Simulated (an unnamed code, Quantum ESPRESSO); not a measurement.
# InAs (Fm-3m): zone-centre phonons

Wanted: the vibrations of InAs (Fm-3m) at Γ, by two programs.

Program: Quantum ESPRESSO 7.5. Level of theory: DFT LDA, scalar-relativistic, plane waves, PseudoDojo stringent norm-conserving pseudopotentials. Results are calculated unless marked as measured.

### Step 1. The starting structure

The structure is cubic, space group Fm-3m (No. 225). The conventional cell has a = 5.755 Å, b = 5.755 Å, c = 5.755 Å, α = 90.00°, β = 90.00°, γ = 90.00°. Nearest to In lie 6 As at 2.88 Å. Nearest to As lie 6 In at 2.88 Å. Farther neighbours are not listed.

### Step 2. A first look

Before anything dear is run, a loose run with smearing shows whether this is a metal and how far the cell is from rest.

File probe.in:

```
&control
   calculation = 'scf'
   prefix = 'x'
   outdir = './tmp'
   pseudo_dir = './pseudo'
   tprnfor = .true.
   tstress = .true.
   verbosity = 'high'
/
&system
   ibrav = 2
   celldm(1) = 10.87463307
   nat = 2
   ntyp = 2
   ecutwfc = 100.0
   occupations = 'smearing'
   smearing = 'gaussian'
   degauss = 0.01
/
&electrons
   conv_thr = 1.0d-07
   mixing_beta = 0.7
   electron_maxstep = 100
/
ATOMIC_SPECIES
 In    114.8180  In.upf
 As     74.9216  As.upf
ATOMIC_POSITIONS crystal
 In     0.500000000   0.500000000   0.500000000
 As     0.000000000   0.000000000   0.000000000
K_POINTS automatic
 6 6 6 0 0 0
```

The run is started by

```sh
OMP_NUM_THREADS=1 mpirun -n 4 pw.x -nk 4 -in probe.in > probe.out
```

Output:

```text
[banners, grids, parts of the stress and lines that vanish by symmetry left out]
Program PWSCF v.7.5
     bravais-lattice index     =            2
     lattice parameter (alat)  =      10.8746  a.u.
[...]
kinetic-energy cutoff     =     100.0000  Ry
     charge density cutoff     =     400.0000  Ry
     scf convergence threshold =      1.0E-07
[...]
Exchange-correlation= SLA  PW   NOGX NOGC
                           (   1   4   0   0   0   0   0)
[...]
48 Sym. Ops., with inversion, found
[...]
(     0          1          0      )
                  (     0          0          1      )
[...]
(  0.0000000  1.0000000  0.0000000 )
                  (  0.0000000  0.0000000  1.0000000 )
[...]
(     1          0         -1      )
                  (     0          0         -1      )
[...]
(  0.0000000 -1.0000000  0.0000000 )
[...]
(     0          1         -1      )
                  (     0          1          0      )
[...]
( -1.0000000  0.0000000  0.0000000 )
                  (  0.0000000  1.0000000  0.0000000 )
[...]
number of k points=    16  Gaussian smearing, width (Ry)=  0.0100
[...]
End of self-consistent calculation
[...]
the Fermi energy is    11.5374 ev
!    total energy              =   -1015.35634050 Ry
[...]
convergence has been achieved in   6 iterations
[...]
atom    1 type  1   force =     0.00000000    0.00000000    0.00000000
     atom    2 type  2   force =     0.00000000   -0.00000000    0.00000000
[...]
Total force =     0.000000     Total SCF correction =     0.000000
[...]
total   stress  (Ry/bohr**3)                   (kbar)     P=      -51.94
[...]
XML data file, charge density, pseudopotentials, collected wavefunctions

   JOB DONE.
```

The job ended after 7.6 s (4 MPI ranks of Arm Neoverse V2, shared host; 30 s of CPU time).

Read from the output:

| Item | Value |
| --- | --- |
| volume per atom | 23.82 Å³ |
| pressure | -5.194 GPa |
| gap on the k-mesh | 0 eV |

No gap opens on this mesh, so smearing is kept; the start stands at -5.2 GPa.

### Step 3. Relaxation

The relaxation runs at a cutoff a fifth above that of the response, since stress converges more slowly with the basis than frequencies do. Forces and stress are brought to rest with tight thresholds.

File relax.in:

```
&control
   calculation = 'vc-relax'
   prefix = 'x'
   outdir = './tmp'
   pseudo_dir = './pseudo'
   tprnfor = .true.
   tstress = .true.
   forc_conv_thr = 2.0d-05
   etot_conv_thr = 1.0d-07
   nstep = 40
/
&system
   ibrav = 2
   celldm(1) = 10.87463307
   nat = 2
   ntyp = 2
   ecutwfc = 120
   occupations = 'smearing'
   smearing = 'mv'
   degauss = 0.02
/
&electrons
   conv_thr = 1.0d-11
   mixing_beta = 0.7
   electron_maxstep = 100
/
&ions
/
&cell
   press_conv_thr = 0.2
/
ATOMIC_SPECIES
 In    114.8180  In.upf
 As     74.9216  As.upf
ATOMIC_POSITIONS crystal
 In     0.500000000   0.500000000   0.500000000
 As     0.000000000   0.000000000   0.000000000
K_POINTS automatic
 10 10 10 0 0 0
```

The run is started by

```sh
OMP_NUM_THREADS=1 mpirun -n 4 pw.x -nk 4 -in relax.in > relax.out
```

Output:

```text
[banners, grids, parts of the stress and lines that vanish by symmetry left out]
[banner, memory and clock lines left out]
Program PWSCF v.7.5

[...]
kinetic-energy cutoff     =     120.0000  Ry
     charge density cutoff     =     480.0000  Ry
     scf convergence threshold =      1.0E-11
[...]
energy convergence thresh.=      1.0E-07
     force convergence thresh. =      2.0E-05
     press convergence thresh. =      2.0E-01
     Exchange-correlation= SLA  PW   NOGX NOGC
                           (   1   4   0   0   0   0   0)
[...]
48 Sym. Ops., with inversion, found
[...]
number of k points=    47  Marzari-Vanderbilt smearing, width (Ry)=  0.0200
[...]
End of self-consistent calculation
[...]
the Fermi energy is    11.4322 ev
!    total energy              =   -1015.35519889 Ry
[...]
convergence has been achieved in   9 iterations
[...]
atom    1 type  1   force =     0.00000000    0.00000000    0.00000000
     atom    2 type  2   force =     0.00000000    0.00000000    0.00000000
     Total force =     0.000000     Total SCF correction =     0.000000
[...]
total   stress  (Ry/bohr**3)                   (kbar)     P=      -51.52
[...]
number of bfgs steps    =   0
[...]
CELL_PARAMETERS (alat= 10.87463307)
[...]
ATOMIC_POSITIONS (crystal)
In               0.5000000000        0.5000000000        0.5000000000
As               0.0000000000        0.0000000000        0.0000000000
[...]
New effective cutoffs (rho, wfc):  487.55  122.12
[...]
End of self-consistent calculation
[...]
the Fermi energy is    11.8764 ev
!    total energy              =   -1015.35772967 Ry
[...]
convergence has been achieved in   7 iterations
[...]
atom    1 type  1   force =    -0.00000000   -0.00000000   -0.00000000
     atom    2 type  2   force =    -0.00000000   -0.00000000    0.00000000
     Total force =     0.000000     Total SCF correction =     0.000000
[...]
total   stress  (Ry/bohr**3)                   (kbar)     P=      -37.03
[...]
number of bfgs steps    =   1
[...]
CELL_PARAMETERS (alat= 10.87463307)
[...]
ATOMIC_POSITIONS (crystal)
In               0.5000000000        0.5000000000        0.5000000000
As               0.0000000000       -0.0000000000       -0.0000000000
[...]
New effective cutoffs (rho, wfc):  500.73  125.42
[...]
End of self-consistent calculation
[...]
the Fermi energy is    12.5730 ev
!    total energy              =   -1015.35976881 Ry
[...]
convergence has been achieved in   9 iterations
[...]
atom    1 type  1   force =    -0.00000000   -0.00000000    0.00000000
     atom    2 type  2   force =     0.00000000    0.00000000    0.00000000
     Total force =     0.000000     Total SCF correction =     0.000000
[...]
total   stress  (Ry/bohr**3)                   (kbar)     P=      -10.78
[...]
number of bfgs steps    =   2
[...]
CELL_PARAMETERS (alat= 10.87463307)
[...]
ATOMIC_POSITIONS (crystal)
[...]
New effective cutoffs (rho, wfc):  506.09  126.77
[...]
End of self-consistent calculation
[...]
the Fermi energy is    12.8595 ev
!    total energy              =   -1015.35992739 Ry
[...]
convergence has been achieved in   8 iterations
[...]
atom    1 type  1   force =     0.00000000    0.00000000    0.00000000
     atom    2 type  2   force =     0.00000000    0.00000000   -0.00000000
     Total force =     0.000000     Total SCF correction =     0.000000
[...]
total   stress  (Ry/bohr**3)                   (kbar)     P=        1.16
[...]
number of bfgs steps    =   3
[...]
CELL_PARAMETERS (alat= 10.87463307)
[...]
ATOMIC_POSITIONS (crystal)
[...]
New effective cutoffs (rho, wfc):  505.58  126.64
[...]
End of self-consistent calculation
[...]
the Fermi energy is    12.8317 ev
!    total energy              =   -1015.35992915 Ry
[...]
convergence has been achieved in   7 iterations
[...]
atom    1 type  1   force =    -0.00000000   -0.00000000    0.00000000
     atom    2 type  2   force =     0.00000000    0.00000000    0.00000000
     Total force =     0.000000     Total SCF correction =     0.000000
[...]
total   stress  (Ry/bohr**3)                   (kbar)     P=       -0.03
[...]
number of bfgs steps    =   4
[...]
small trust_radius: resetting bfgs history
[...]
CELL_PARAMETERS (alat= 10.87463307)
[...]
ATOMIC_POSITIONS (crystal)
[...]
New effective cutoffs (rho, wfc):  505.58  126.64
[...]
End of self-consistent calculation
[...]
the Fermi energy is    12.8319 ev
!    total energy              =   -1015.35992915 Ry
[...]
convergence has been achieved in   3 iterations
[...]
atom    1 type  1   force =     0.00000000   -0.00000000    0.00000000
     atom    2 type  2   force =    -0.00000000   -0.00000000    0.00000000
     Total force =     0.000000     Total SCF correction =     0.000000
[...]
total   stress  (Ry/bohr**3)                   (kbar)     P=       -0.02
[...]
bfgs converged in   6 scf cycles and   5 bfgs steps
[...]
End of BFGS Geometry Optimization
     Final enthalpy           =   -1015.3599291483 Ry
     File ./tmp/x.bfgs deleted, as requested
[...]
CELL_PARAMETERS (alat= 10.87463307)
[...]
ATOMIC_POSITIONS (crystal)
In               0.5000000000        0.5000000000        0.5000000000
As               0.0000000000       -0.0000000000        0.0000000000
[...]
Final scf calculation at the relaxed structure.
[...]
kinetic-energy cutoff     =     120.0000  Ry
     charge density cutoff     =     480.0000  Ry
     scf convergence threshold =      1.0E-13
[...]
press convergence thresh. =      2.0E-01
     Exchange-correlation= SLA  PW   NOGX NOGC
                           (   1   4   0   0   0   0   0)
[...]
48 Sym. Ops., with inversion, found
[...]
number of k points=    47  Marzari-Vanderbilt smearing, width (Ry)=  0.0200
[...]
End of self-consistent calculation
[...]
the Fermi energy is    12.8320 ev
!    total energy              =   -1015.35988874 Ry
[...]
convergence has been achieved in  11 iterations
[...]
atom    1 type  1   force =    -0.00000000   -0.00000000   -0.00000000
     atom    2 type  2   force =     0.00000000   -0.00000000    0.00000000
     Total force =     0.000000     Total SCF correction =     0.000000
[...]
total   stress  (Ry/bohr**3)                   (kbar)     P=       -0.05
[...]
XML data file, charge density, pseudopotentials, collected wavefunctions
```

Wall time 3.7 min (4 MPI ranks); 15 min of CPU time.

Step by step:

| step | energy less that of the first step (eV) | largest force (eV/Å) | pressure (GPa) | volume (Å³) |
| --- | --- | --- | --- | --- |
| 1 | 0.0000 | 0.0000 | -5.15 | 47.64 |
| 2 | -0.0344 | 0.0000 | -3.70 | 46.40 |
| 3 | -0.0622 | 0.0000 | -1.08 | 44.58 |
| 4 | -0.0643 | 0.0000 | 0.12 | 43.87 |
| 5 | -0.0644 | 0.0000 | 0.00 | 43.94 |
| 6 | -0.0644 | 0.0000 | 0.00 | 43.94 |
| 7 | -0.0638 | 0.0000 | -0.01 | 43.94 |

| conventional cell, symmetrised | before | after | change |
| --- | --- | --- | --- |
| a (Å) | 5.755 | 5.602 | -2.7 % |
| b (Å) | 5.755 | 5.602 | -2.7 % |
| c (Å) | 5.755 | 5.602 | -2.7 % |
| volume (Å³/atom) | 23.82 | 21.97 | -7.8 % |

The relaxed structure:

```cif
data_structure
_symmetry_space_group_name_H-M 'P 1'
_symmetry_Int_Tables_number 1
_cell_length_a 3.9609
_cell_length_b 3.9609
_cell_length_c 3.9609
_cell_angle_alpha 60.000
_cell_angle_beta 60.000
_cell_angle_gamma 60.000
_cell_volume 43.94
loop_
_atom_site_label
_atom_site_type_symbol
_atom_site_fract_x
_atom_site_fract_y
_atom_site_fract_z
_atom_site_occupancy
In1 In 0.50000 0.50000 0.50000 1
As2 As 0.00000 0.00000 0.00000 1
```

The last row of the table of steps is pw.x's closing run on a basis chosen anew for the final cell, so its energy can jump.

Read from the output:

```
volume per atom : 21.97 Å³
pressure        : -0.005 GPa
```

The volume changes by -7.8 % from the cell with which this run began.

### Step 4. Self-consistent run for the response

The response is built on this ground state, so it is converged far tighter than an energy would need. Smearing stays on, as the first look found no gap above 0.3 eV.

File scf.in:

```
&control
   calculation = 'scf'
   prefix = 'x'
   outdir = './tmp'
   pseudo_dir = './pseudo'
   tprnfor = .true.
   tstress = .true.
/
&system
   ibrav = 2
   celldm(1) = 10.58548821
   nat = 2
   ntyp = 2
   ecutwfc = 100.0
   occupations = 'smearing'
   smearing = 'mv'
   degauss = 0.02
/
&electrons
   conv_thr = 1.0d-12
   mixing_beta = 0.7
   electron_maxstep = 100
/
ATOMIC_SPECIES
 In    114.8180  In.upf
 As     74.9216  As.upf
ATOMIC_POSITIONS crystal
 In     0.500000000   0.500000000   0.500000000
 As     0.000000000   0.000000000   0.000000000
K_POINTS automatic
 12 12 12 0 0 0
```

The run is started by

```sh
OMP_NUM_THREADS=1 mpirun -n 4 pw.x -nk 4 -in scf.in > scf.out
```

Output:

```text
[banners, grids, parts of the stress and lines that vanish by symmetry left out]
[banner, memory and clock lines left out]
Program PWSCF v.7.5

[...]
kinetic-energy cutoff     =     100.0000  Ry
     charge density cutoff     =     400.0000  Ry
     scf convergence threshold =      1.0E-12
[...]
Exchange-correlation= SLA  PW   NOGX NOGC
                           (   1   4   0   0   0   0   0)
[...]
48 Sym. Ops., with inversion, found
[...]
number of k points=    72  Marzari-Vanderbilt smearing, width (Ry)=  0.0200
[...]
End of self-consistent calculation
[...]
the Fermi energy is    12.8553 ev
!    total energy              =   -1015.35809738 Ry
[...]
convergence has been achieved in  11 iterations
[...]
atom    1 type  1   force =     0.00000000    0.00000000   -0.00000000
     atom    2 type  2   force =     0.00000000    0.00000000    0.00000000
     Total force =     0.000000     Total SCF correction =     0.000000
[...]
total   stress  (Ry/bohr**3)                   (kbar)     P=       -1.63
[...]
XML data file, charge density, pseudopotentials, collected wavefunctions
```

Wall time 36 s (4 MPI ranks).

This step gave:

```
pressure : -0.1630 GPa
```

The cell stands at -0.16 GPa, close enough for phonons.

(Part 1 of 2 ends here.)

[Host names and launcher messages were left out of these logs when they were recorded.]

[Logs are printed without paths, hosts, clocks, repeated set-up lines and the standing remarks that a program may print on its own settings, such as how far it seeks lower states.]

[Hosts, paths, dates, database ids (printed as entryN), source tags and the programs' standing remarks are cut or masked in the printed files.]
